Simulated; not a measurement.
# The substitutional impurity Cu_Al in AlN (F-43m) at charge −1

Aim: the structure, spin and electronic states of Cu_Al in AlN (F-43m) with charge −1. The model is a cell of 54 host atoms with 1 Al taken out and 1 Cu put in.

Calculated with an electronic-structure code; plane-wave PAW DFT, r2SCAN; relaxation and single points of a defect supercell at fixed charge in a uniform background.

### 1. Set-up

The cell holds 54 atoms: 26 Al, 27 N and 1 Cu. Its edges and angles: a = 9.269 Å, b = 9.269 Å, c = 9.269 Å, α = 60.0°, β = 60.0°, γ = 60.0°. It derives from AlN (space group F-43m). Nearest the centre at fractional (0.333, 0.667, 0.667): Cu35 at 0.00 Å, N34 at 1.89 Å, N30 at 1.89 Å, N18 at 1.89 Å, N36 at 1.89 Å, Al23 at 3.09 Å, Al31 at 3.09 Å, Al5 at 3.09 Å. The cell carries charge −1.

Coordinates:

```xyz
54
Lattice="0.0000 6.5542 6.5542 6.5542 0.0000 6.5542 6.5542 6.5542 0.0000" Properties=species:S:1:pos:R:3 pbc="T T T"
Al    0.0000    0.0000    0.0000
N     1.0924    1.0924    1.0924
Al    2.1847    2.1847    0.0000
N     3.2771    3.2771    1.0924
Al    4.3695    4.3695    0.0000
N     5.4618    5.4618    1.0924
Al    2.1847    0.0000    2.1847
N     3.2771    1.0924    3.2771
Al    4.3695    2.1847    2.1847
N     5.4618    3.2771    3.2771
Al    6.5542    4.3695    2.1847
N     7.6466    5.4618    3.2771
Al    4.3695    0.0000    4.3695
N     5.4618    1.0924    5.4618
Al    6.5542    2.1847    4.3695
N     7.6466    3.2771    5.4618
Al    8.7389    4.3695    4.3695
N     9.8313    5.4618    5.4618
Al    0.0000    2.1847    2.1847
N     1.0924    3.2771    3.2771
Al    2.1847    4.3695    2.1847
N     3.2771    5.4618    3.2771
Al    4.3695    6.5542    2.1847
N     5.4618    7.6466    3.2771
Al    2.1847    2.1847    4.3695
N     3.2771    3.2771    5.4618
Al    4.3695    4.3695    4.3695
N     5.4618    5.4618    5.4618
Al    6.5542    6.5542    4.3695
N     7.6466    7.6466    5.4618
Al    4.3695    2.1847    6.5542
N     5.4618    3.2771    7.6466
Al    6.5542    4.3695    6.5542
N     7.6466    5.4618    7.6466
Cu    8.7389    6.5542    6.5542
N     9.8313    7.6466    7.6466
Al    0.0000    4.3695    4.3695
N     1.0924    5.4618    5.4618
Al    2.1847    6.5542    4.3695
N     3.2771    7.6466    5.4618
Al    4.3695    8.7389    4.3695
N     5.4618    9.8313    5.4618
Al    2.1847    4.3695    6.5542
N     3.2771    5.4618    7.6466
Al    4.3695    6.5542    6.5542
N     5.4618    7.6466    7.6466
Al    6.5542    8.7389    6.5542
N     7.6466    9.8313    7.6466
Al    4.3695    4.3695    8.7389
N     5.4618    5.4618    9.8313
Al    6.5542    6.5542    8.7389
N     7.6466    7.6466    9.8313
Al    8.7389    8.7389    8.7389
N     9.8313    9.8313    9.8313
```

Known beforehand: the electronic dielectric constant, 4.64, and the static one, 8.51, computed on the host (DFPT, PBEsol, on the r2SCAN cell), and a cell off the functional's own equilibrium shifts the ionic part.

The cell's shortest repeat is 9.3 Å.

The run is spin-polarised, with the moment locked to 1 μB.

### 2. Relaxing the atoms, r2SCAN

Random displacements of about 0.05 Å break the site symmetry at the start, so that the relaxation can reach a distorted minimum if there is one. Forces are taken at one point at (¼, ¼, ¼). The cell holds 1 electron more than the neutral one, with a uniform background that keeps it neutral on the whole. The electron count is odd, so at least one spin is unpaired; this run locks the moment at 1 μB.

qm1_M1.relax/input.yaml reads:

```yaml
crystal:
  lattice:
    - [0.0, 6.55418986, 6.55418986]
    - [6.55418986, 0.0, 6.55418986]
    - [6.55418986, 6.55418986, 0.0]
  atoms:
    - { symbol: Al, position: [0.0, 0.0, 0.0] }
    - { symbol: "N", position: [0.08333333, 0.08333333, 0.08333333] }
    - { symbol: Al, position: [0.0, 0.0, 0.33333333] }
    - { symbol: "N", position: [0.08333333, 0.08333333, 0.41666667] }
    - { symbol: Al, position: [0.0, 0.0, 0.66666667] }
    - { symbol: "N", position: [0.08333333, 0.08333333, 0.75] }
    - { symbol: Al, position: [0.0, 0.33333333, 0.0] }
    - { symbol: "N", position: [0.08333333, 0.41666667, 0.08333333] }
    - { symbol: Al, position: [0.0, 0.33333333, 0.33333333] }
    - { symbol: "N", position: [0.08333333, 0.41666667, 0.41666667] }
    - { symbol: Al, position: [0.0, 0.33333333, 0.66666667] }
    - { symbol: "N", position: [0.08333333, 0.41666667, 0.75] }
    - { symbol: Al, position: [0.0, 0.66666667, 0.0] }
    - { symbol: "N", position: [0.08333333, 0.75, 0.08333333] }
    - { symbol: Al, position: [0.0, 0.66666667, 0.33333333] }
    - { symbol: "N", position: [0.08333333, 0.75, 0.41666667] }
    - { symbol: Al, position: [0.0, 0.66666667, 0.66666667] }
    - { symbol: "N", position: [0.08333333, 0.75, 0.75] }
    - { symbol: Al, position: [0.33333333, 0.0, 0.0] }
    - { symbol: "N", position: [0.41666667, 0.08333333, 0.08333333] }
    - { symbol: Al, position: [0.33333333, 0.0, 0.33333333] }
    - { symbol: "N", position: [0.41666667, 0.08333333, 0.41666667] }
    - { symbol: Al, position: [0.33333333, 0.0, 0.66666667] }
    - { symbol: "N", position: [0.41666667, 0.08333333, 0.75] }
    - { symbol: Al, position: [0.33333333, 0.33333333, 0.0] }
    - { symbol: "N", position: [0.41666667, 0.41666667, 0.08333333] }
    - { symbol: Al, position: [0.33333333, 0.33333333, 0.33333333] }
    - { symbol: "N", position: [0.41666667, 0.41666667, 0.41666667] }
    - { symbol: Al, position: [0.33333333, 0.33333333, 0.66666667] }
    - { symbol: "N", position: [0.41666667, 0.41666667, 0.75] }
    - { symbol: Al, position: [0.33333333, 0.66666667, 0.0] }
    - { symbol: "N", position: [0.41666667, 0.75, 0.08333333] }
    - { symbol: Al, position: [0.33333333, 0.66666667, 0.33333333] }
    - { symbol: "N", position: [0.41666667, 0.75, 0.41666667] }
    - { symbol: Cu, position: [0.33333333, 0.66666667, 0.66666667], spin: 1.0 }
    - { symbol: "N", position: [0.41666667, 0.75, 0.75] }
    - { symbol: Al, position: [0.66666667, 0.0, 0.0] }
    - { symbol: "N", position: [0.75, 0.08333333, 0.08333333] }
    - { symbol: Al, position: [0.66666667, 0.0, 0.33333333] }
    - { symbol: "N", position: [0.75, 0.08333333, 0.41666667] }
    - { symbol: Al, position: [0.66666667, 0.0, 0.66666667] }
    - { symbol: "N", position: [0.75, 0.08333333, 0.75] }
    - { symbol: Al, position: [0.66666667, 0.33333333, 0.0] }
    - { symbol: "N", position: [0.75, 0.41666667, 0.08333333] }
    - { symbol: Al, position: [0.66666667, 0.33333333, 0.33333333] }
    - { symbol: "N", position: [0.75, 0.41666667, 0.41666667] }
    - { symbol: Al, position: [0.66666667, 0.33333333, 0.66666667] }
    - { symbol: "N", position: [0.75, 0.41666667, 0.75] }
    - { symbol: Al, position: [0.66666667, 0.66666667, 0.0] }
    - { symbol: "N", position: [0.75, 0.75, 0.08333333] }
    - { symbol: Al, position: [0.66666667, 0.66666667, 0.33333333] }
    - { symbol: "N", position: [0.75, 0.75, 0.41666667] }
    - { symbol: Al, position: [0.66666667, 0.66666667, 0.66666667] }
    - { symbol: "N", position: [0.75, 0.75, 0.75] }
  host:
    repeats: [3, 3, 3]
    atoms:
      - { symbol: Al, position: [0.0, 0.0, 0.0] }
      - { symbol: "N", position: [0.25, 0.25, 0.25] }
total_charge: -1
basis:
  ecutwfc: 500
  xc_grid: 2
hamiltonian:
  xc: r2scan
  pseudopotentials: { kind: paw, paw: { folder: soft_1 } }
kpoints:
  mp_grid: { grid: [1, 1, 1], shift: [0.25, 0.25, 0.25] }
magnetization:
  spin_polarized: true
  initial_magnetization: 1
  spin_locking: { lock_magnetization: hard }
scf:
  occupations: { method: fixed }
  max_iter: 60
output:
  forces: true
  charged_corrections:
    epsilon: 4.64
    static_epsilon: 8.51
    defect_position: [0.333333, 0.666667, 0.666667]
relax:
  f_tol: 0.02
  max_steps: 80
  random_displacement: { amplitude: 0.05, seed: 8990 }
checkpoint:
  write: "../qm1_M1.relax.run"
  compress: false
  write_wavefunctions: true
  write_every: 100000
```

The run is started by

```
$ dft run input.yaml --threads 4 --pin off --max-ram 7536MiB --backend cpu --events-out ev --progress --plain --runs-dir out
```

Numbers of over 12 decimals in the logs are rounded to 6 here.

Output:

```text
[... repeated set-up lines and file paths are left out, and long positions are rounded to six places ...]
Warning: This run holds its total moment fixed (magnetization.spin_locking.lock_magnetization: hard) and mixes its density by anderson or broyden (scf.mixing.algorithm, typed or taken by auto). [...]
Engine: dft, aarch64-unknown-linux-gnu
Pseudopotentials: kind: paw
Pseudopotential: Al, paw, valence charge 3, recommended cutoff 500 eV (meta_gga), soft_1/Al.paw
Pseudopotential: N, paw, valence charge 5, recommended cutoff 500 eV (meta_gga), soft_1/N.paw
Pseudopotential: Cu, paw, valence charge 19, recommended cutoff 500 eV (meta_gga), soft_1/Cu.paw
Functional definition: r2SCAN
  parameter k0 = 0.174
  parameter k1 = 0.065
  parameter a1 = 4.9479
  exchange = r2scan_x(k0 = k0, k1 = k1, a1 = a1)
  correlation = r2scan_c
Crystal: 54 atoms, lattice volume = 563.102 Å³
Basis set: ecut = 500 eV, 14331 PW (Γ), exchange–correlation on 144×144×144 points (8 copies of the dense FFT grid, shifted against one another)
Bands: 171, of which v1, the nominal top of the filled ones, is band 117 counted from 1 (116 counted from 0)
Symmetry: 1 space group operations
k-points: 1
Non-local potential: Al, projectors of the file, l = 0: 2, l = 1: 2, l = 2: 1
Non-local potential: N, projectors of the file, l = 0: 2, l = 1: 2, l = 2: 1
Non-local potential: Cu, projectors of the file, l = 0: 3, l = 1: 2, l = 2: 3, l = 3: 1
PAW form: soft (Blöchl's): semilocal exchange-correlation on the pseudo side does not see the compensation charge
PAW frozen core: Al, regenerated for the run's functional (the file was generated under x = pbe(κ = 0.804, μ = 0.219515), c = pbe(β = 0.066725))
PAW frozen core: N, regenerated for the run's functional (the file was generated under x = pbe(κ = 0.804, μ = 0.219515), c = pbe(β = 0.066725))
PAW frozen core: Cu, regenerated for the run's functional (the file was generated under x = pbe(κ = 0.804, μ = 0.219515), c = pbe(β = 0.066725))
PAW one-centre angular grid: Al, 302 points (default); XC on 160 Gauss nodes
PAW one-centre angular grid: N, 302 points (default); XC on 160 Gauss nodes
PAW one-centre angular grid: Cu, 590 points (default); XC on 160 Gauss nodes
Initial density: superposition of atomic densities (chi_scale 0.1, normalization cell, long waves kept (reshape's long-wave potential 0.25 eV rms))
Starting moments: Σ|m| = 1 μB on 1 of 54 sites
Initial wavefunctions: pseudopotential atomic-orbital guess
Functional: x = r2scan, c = r2scan; τ floored in thin density (d = 2e-4 eV/Å³)
SCF iter   1: F=—  HF=-31164.983288 eV  |F-HF|=—  |Δ(HF+E_count)|=         —  Δρ=6.64e-2 (↑6.53e-2 ↓6.64e-2)  dr2=1.18e2  dr2_τ=3.54e0  dr2_m=5.47e-1  M=1.000 μB ∫|m|=1.041 μB  β_m=1.20  ethr=3.10e-3  ⟨swp⟩=5.0  Hψ=1086  notcnv=0  defer=102
preconditioner: auto → Resta (q_TF=auto, 2.355 Å⁻¹)  ε∞=3.5  [insulator: Δε(μ)=0.162 eV  Ē_g=14.973 eV  n_scr=136 (ndim 8)  ℏωp=23.5 eV  f_vac=0.000  ε∞_Penn≈3.5]
spin=Collinear: Resta preconditioning applied to the charge; magnetization (m = ρ↑ − ρ↓) channel mixes plain (no charge-response kernel on spin).
SCF iter   2: F=—  HF=-31142.524203 eV  |F-HF|=—  |Δ(HF+E_count)|=    2.25e1  Δρ=3.47e-2 (↑3.47e-2 ↓3.46e-2)  dr2=3.35e1  dr2_τ=2.53e-1  dr2_m=2.61e-2  M=1.000 μB ∫|m|=1.166 μB  β_m=1.20  ethr=3.10e-3  ⟨swp⟩=3.0  Hψ=598  notcnv=0  defer=105  κ⁻¹=1.0e0(r=1)
SCF iter   3: F=—  HF=-31139.521874 eV  |F-HF|=—  |Δ(HF+E_count)|=    3.00e0  Δρ=1.80e-2 (↑1.80e-2 ↓1.80e-2)  dr2=4.53e0  dr2_τ=4.63e-2  dr2_m=5.76e-2  M=1.000 μB ∫|m|=1.188 μB  β_m=1.20  ethr=3.10e-3  ⟨swp⟩=3.0  Hψ=484  notcnv=0  defer=104  κ⁻¹=7.9e-2(r=2)
SCF iter   4: F=—  HF=-31139.996345 eV  |F-HF|=—  |Δ(HF+E_count)|=   4.74e-1  Δρ=1.27e-2 (↑1.21e-2 ↓1.27e-2)  dr2=1.70e0  dr2_τ=2.43e-2  dr2_m=1.87e-2  M=1.000 μB ∫|m|=1.187 μB  β_m=1.20  ethr=1.94e-3  ⟨swp⟩=2.0  Hψ=362  notcnv=0  defer=105  κ⁻¹=1.1e-2(r=3)
SCF iter   5: F=—  HF=-31140.230571 eV  |F-HF|=—  |Δ(HF+E_count)|=   2.34e-1  Δρ=4.20e-3 (↑4.20e-3 ↓3.87e-3)  dr2=1.70e-1  dr2_τ=2.80e-3  dr2_m=1.18e-2  M=1.000 μB ∫|m|=1.160 μB  β_m=1.20  ethr=7.30e-4  ⟨swp⟩=2.0  Hψ=368  notcnv=0  defer=104  κ⁻¹=5.0e-3(r=4)
SCF iter   6: F=—  HF=-31140.273822 eV  |F-HF|=—  |Δ(HF+E_count)|=   4.33e-2  Δρ=1.23e-3 (↑1.13e-3 ↓1.23e-3)  dr2=1.66e-2  dr2_τ=2.68e-4  dr2_m=8.68e-5  M=1.000 μB ∫|m|=1.154 μB  β_m=1.20  ethr=7.31e-5  ⟨swp⟩=3.0  Hψ=479  notcnv=0  defer=105  κ⁻¹=9.3e-5(r=5)
SCF iter   7: F=—  HF=-31140.273564 eV  |F-HF|=—  |Δ(HF+E_count)|=   2.58e-4  Δρ=4.63e-4 (↑4.50e-4 ↓4.63e-4)  dr2=2.49e-3  dr2_τ=3.61e-5  dr2_m=9.54e-5  M=1.000 μB ∫|m|=1.159 μB  β_m=1.20  ethr=7.14e-6  ⟨swp⟩=2.0  Hψ=479  notcnv=0  defer=105  κ⁻¹=2.3e-5(r=6)
SCF iter   8: F=—  HF=-31140.274208 eV  |F-HF|=—  |Δ(HF+E_count)|=   6.44e-4  Δρ=2.88e-4 (↑2.63e-4 ↓2.88e-4)  dr2=1.06e-3  dr2_τ=7.95e-6  dr2_m=5.14e-6  M=1.000 μB ∫|m|=1.158 μB  β_m=1.20  ethr=1.07e-6  ⟨swp⟩=2.0  Hψ=579  notcnv=0  defer=105  κ⁻¹=3.0e-6(r=7)
SCF iter   9: F=—  HF=-31140.274824 eV  |F-HF|=—  |Δ(HF+E_count)|=   6.16e-4  Δρ=1.70e-4 (↑1.04e-4 ↓1.70e-4)  dr2=2.85e-4  dr2_τ=2.04e-6  dr2_m=1.29e-5  M=1.000 μB ∫|m|=1.157 μB  β_m=1.20  ethr=4.55e-7  ⟨swp⟩=2.0  Hψ=479  notcnv=0  defer=105  κ⁻¹=8.6e-7(r=8)
[...]
relax step  13: F+E_penalty+E_count = -31141.95621156 eV  Δ(F+E_penalty+E_count) = -3.759e-5 eV  max|allowed force component| = 4.915e-3 eV/Å  Δτ_max = 0.0018 Å  (8 SCF iters, accepted)
[...]
relax step  14: F+E_penalty+E_count = -31141.95622384 eV  Δ(F+E_penalty+E_count) = -1.228e-5 eV  max|allowed force component| = 2.706e-3 eV/Å  Δτ_max = 0.0010 Å  (8 SCF iters, accepted)
NSCF: frozen V_eff on 1 k-points
the band table was solved once a step of the walk had ended and its energy, with any forces and stress, was formed, with the checks that follow a solve (1943 applications of the Hamiltonian). They found nothing against the state; [...]
iter 1 solved again at ethr=3.51e-11 eV; its pass at ethr=3.10e-3 eV (dr2=8.18e-8 eV) is discarded
SCF iter   1: F=—  HF=-31141.956224 eV  |F-HF|=—  |Δ(HF+E_count)|=         —  Δρ=2.88e-6 (↑2.88e-6 ↓2.86e-6)  dr2=8.18e-8  dr2_τ=7.11e-10  dr2_m=1.41e-9  M=1.000 μB ∫|m|=1.151 μB  β_m=1.20  ethr=3.51e-11  ⟨swp⟩=1.0  Hψ=952  notcnv=0
SCF iter   2: F=-31141.956224 eV  HF=-31141.956224 eV  |F-HF|=5.01e-8  |Δ(HF+E_count)|=   4.65e-8  Δρ=2.32e-6 (↑2.07e-6 ↓2.32e-6)  dr2=4.94e-8  dr2_τ=3.30e-10  dr2_m=2.15e-10  M=1.000 μB ∫|m|=1.151 μB  ethr=3.51e-11  ⟨swp⟩=3.0  Hψ=816  notcnv=0
SCF 15 converged in 2 iterations: F = -31141.956224 eV  dr2 = 4.94e-8
NSCF: frozen V_eff on 1 k-points
the band table was solved once a step of the walk had ended and its energy, with any forces and stress, was formed, with the checks that follow a solve (1356 applications of the Hamiltonian). They found nothing against the state; [...]
SCF converged after 2 iterations
Stability not checked: this state was not tested for a lower state beside it, because the mixer in use, unlike msr1, does not test its closes by its own steps (another_mixer; see scf.mixing.algorithm and scf.lower_state_search)
Magnetization: 1.0000 μB (117.0000 up, 116.0000 down)
Absolute magnetization: 1.1506 μB (∫|ρ↑−ρ↓|, with the PAW one-centre terms)
Spin contamination: 0.0039 ħ² per cell (⟨S²⟩ above its minimum at these occupations)
Per-site moments (μB) at R_I (Å): [(-1.8799066330055208e-6, 0.778372), (-0.000117869, 0.780930), (-1.5859372431887444e-6, 0.778819), [... 51 left out ...]
Free energy (F): -31141.956224 eV
Harris-Foulkes:  -31141.956224 eV  (|F-HF|=5.01e-8)
Internal energy: -31141.956224 eV  (E = F + TS)
E sigma→0 (E₀):  -31141.956224 eV
Fermi energy:    8.436645 (↑ 8.160999, ↓ 8.436645) eV
--- Per-component energies (eV) ---
  E_band       = -194.716527
  E_kinetic    = 4512.219611
  E_local      = -13102.285142  (includes V_loc(G=0)·N_el)
  E_nonlocal   = 2064.095787
  E_hartree    = 5423.107410
  E_xc         = -2634.722338
  E_vxc        = -3252.058650  (∫ρ·V_xc dr)
  E_paw        = -17687.471899  (= ΣΔE_a)
  E_vpaw       = -1437.353780  (= ΣTr[D̂ρ^β])
  E_aug_tail   = 0.000262  (compensation charges beyond the density's cutoff)
  E_vtau       = 174.449895  (kinetic-family band-sum trace: ∫τ·v_τ [+ j·A + Jᵃ·Aᵃ] dr)
  E_ewald      = -9714.237748
  E_core_change = -2.662167  (= ΣΔE_core)
  E_smearing   = -0.000000  (= −TS)
  E_closure    = 0.000000  (closes the sum)
  E_deformation_potential = -17.222839  (in the stress; not in F)
  Σ components = -31141.956224   (vs F -31141.956224, Δ=0.00e0)
--- Forces (eV/Å), atoms counted from 1 ---
  atom   1  Al     0.00046759    -0.00018184    -0.00050375
  atom   2  N      0.00004929    -0.00054028     0.00034628
  [... 2 atoms left out ...]
  atom   5  Al     0.00085067     0.00039683     0.00205769
  [... 7 atoms left out ...]
  atom  13  Al     0.00034013     0.00009286     0.00042579
  [... 4 atoms left out ...]
  atom  18  N     -0.00007119     0.00122696    -0.00072308
  [... 4 atoms left out ...]
  atom  23  Al    -0.00022172    -0.00021479    -0.00028921
  [... 6 atoms left out ...]
  atom  30  N      0.00180512    -0.00026984    -0.00051326
  atom  31  Al     0.00000742    -0.00038371     0.00041956
  [... 2 atoms left out ...]
  atom  34  N      0.00101726     0.00088931     0.00108840
  atom  35  Cu     0.00106894    -0.00040369    -0.00058651
  atom  36  N     -0.00091562    -0.00089663    -0.00018835
  [... 16 atoms left out ...]
  atom  53  Al    -0.00016865     0.00017930     0.00049654
  [... 1 atom left out ...]
  max |Σ_I F_I| component: 6.22e-3 eV/Å
--- Charged-cell corrections in eV (Makov–Payne, q = -1.000 e, ε = 8.510) ---
  F (periodic)     = -31141.956224  (uncorrected; the corrections below are reported, never added to it)
  E_corr1          = +0.295917  (monopole, q²α_M/2εL)
  F Makov-Payne    = -31141.660307  (F + E_corr1; no measured alignment; for a localised charge, not one spread in a band: unchecked)
  no potential alignment in this run, which stands beside a crystal: run the host's input off dft write-host-input, and read the two finished runs by dft place-levels (neither reads a slab, a wire or a sheet, whose cell leaves a vacuum)
--- Band table (eV) ---
  k-point 0 ↑: bands = ["-108.0712", "-64.5162", "-63.8864", "-63.2189", [... 163 left out ...] "18.0552", "18.1997", "18.7970", "18.9585"]
  k-point 0 ↓: bands = ["-107.1643", "-63.1353", "-63.0158", "-62.8541", [... 163 left out ...] "18.0791", "18.2315", "18.8048", "18.9612"]
--- Relaxed structure (14 steps of the walk, 12 accepted, 0 SCFs on fresh bases) ---
  F+E_penalty+E_count = -31141.95622384 eV   max|allowed force component| = 2.706e-3 eV/Å
  atoms:
    - { symbol: Al, position: [0.000723, -0.000630, -0.000740] }
    - { symbol: N, position: [0.083773, 0.083379, 0.083326] }
    [... 2 atoms left out ...]
    - { symbol: Al, position: [0.000197, -0.000532, 0.666759] }
    [... 7 atoms left out ...]
    - { symbol: Al, position: [0.001327, 0.667869, -0.003097] }
    [... 4 atoms left out ...]
    - { symbol: N, position: [0.067913, 0.757776, 0.752488] }
    [... 4 atoms left out ...]
    - { symbol: Al, position: [0.334136, -0.003237, 0.668624] }
    [... 6 atoms left out ...]
    - { symbol: N, position: [0.425341, 0.400307, 0.752550] }
    - { symbol: Al, position: [0.334521, 0.666959, -0.001390] }
    [... 2 atoms left out ...]
    - { symbol: N, position: [0.420175, 0.752719, 0.403025] }
    - { symbol: Cu, position: [0.334241, 0.666702, 0.664021] }
    - { symbol: N, position: [0.422389, 0.754827, 0.757254] }
    [... 16 atoms left out ...]
    - { symbol: Al, position: [0.664319, 0.666582, 0.668626] }
    [... 1 atom left out ...]
```

Wall time 4.2 min (4 threads of Arm Neoverse V2, shared host); peak memory 1.9 GiB.

The steps of the relaxation:

```csv
step,energy less that of the first step (eV),largest force component (eV/Å)
1,0.0000,1.6824
2,-1.1989,1.0183
3,-1.4496,1.0322
4,-1.6691,0.2752
5,-1.6593,0.3040
6,-1.6788,0.0753
7,-1.6802,0.0291
8,-1.6806,0.0202
9,-1.6778,0.0916
10,-1.6811,0.0128
11,-1.6812,0.0255
12,-1.6813,0.0099
13,-1.6814,0.0049
14,-1.6814,0.0027
```

Relaxation steps 5, 9 were tried and not accepted.

The atoms that moved most (Å, from the sites as typed, ahead of the random displacement, the mean shift of all atoms taken out):

```csv
atom,dx,dy,dz,length
N36,0.083,0.083,0.068,0.136
N30,-0.087,0.071,-0.051,0.124
N18,0.071,-0.087,-0.051,0.123
N34,-0.068,-0.069,0.040,0.105
Al23,-0.005,0.016,-0.017,0.023
Al53,0.016,-0.005,-0.017,0.023
Al25,-0.014,-0.009,0.016,0.023
Al13,-0.009,-0.014,0.016,0.023
```

The largest force component ends at 0.0027 eV/Å, within the tolerance of 0.02 eV/Å. The energy fell by 1.68 eV, counted from the randomly displaced start.

Neighbours of Cu35 at the end:

```csv
atom,distance (Å)
N34,1.975
N18,2.016
N30,2.016
N36,2.040
Al51,3.064
Al21,3.065
Al29,3.076
Al17,3.076
Al33,3.077
Al23,3.080
Al53,3.081
Al13,3.086
Al25,3.086
Al5,3.090
Al47,3.090
Al31,3.104
```

(Part 1 of 2 ends here.)

[Logs are printed without paths, hosts, clocks, repeated set-up lines and the standing remarks that a program may print on its own settings, such as how far it seeks lower states.]

[Hosts, paths, dates, database ids (printed as entryN), source tags and the programs' standing remarks are cut or masked in the printed files.]

[A defect's name tells the site on which it was built; relaxed atoms can leave that site.]

[For some hosts the program warned that the k-mesh of the response run may be too coarse for force constants and the static dielectric constant; such warnings are not shown here.]
